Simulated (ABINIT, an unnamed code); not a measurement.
An input for ABINIT 10.8.3.22 (patched build) (LiHF2 (R-3m)):

```
acell 3*1.0 Angstrom
rprim 
  1.466983587415 0.846963369091 4.366688724100
  -1.466983587415 0.846963369091 4.366688724100
  0.000000000000 -1.693926738182 4.366688724100
ntypat 3
znucl 3 1 9
natom 4
typat 1 2 3 3
xred 
  0.000000000000 0.000000000000 0.000000000000
  0.500000000000 0.500000000000 0.500000000000
  0.413301880000 0.413301880000 0.413301880000
  0.586698120000 0.586698120000 0.586698120000
pp_dirpath "pseudos"
pseudos "Li.upf, H.upf, F.upf"
ecut 36
ngkpt 8 8 8
nshiftk 1
shiftk 0 0 0
kptopt 1
chksymbreak 0
nband 15
occopt 1
tolvrs 1e-10
nstep 60
prtwf 0
optforces 0
optstress 0
indata_prefix "in"
outdata_prefix "out"
tmpdata_prefix "tmp"
```

```sh
abinit run.abi > log
```

**Question.** Estimate wall time and host memory on 1 MPI rank of Arm Neoverse V1, shared host.

It took 1.8 min; on shared hardware allow 55 s to 3.7 min. Peak host memory was 0.11 GiB.

[Paths, hosts, dates, memory and timing lines, banners, echoed tables and standing remarks are left out of the program output.]

[Logs are printed without paths, hosts, clocks, repeated set-up lines and the standing remarks that a program may print on its own settings, such as how far it seeks lower states.]

[Runs of the session that timed out or met a known fault of the program may be left out.]

[Hosts, paths, dates, database ids (printed as entryN), source tags and the programs' standing remarks are cut or masked in the printed files.]

[G0W0 gaps are taken among the corrected bands and points alone; a level outside them can change the order at an edge.]

[Where the unnamed code stands beside ABINIT at settings called matched, ABINIT's density can come from a denser mesh and the files from another edition; pairs whose starting gaps differed by over 0.03 eV were left out, so agreement reads better than it is.]
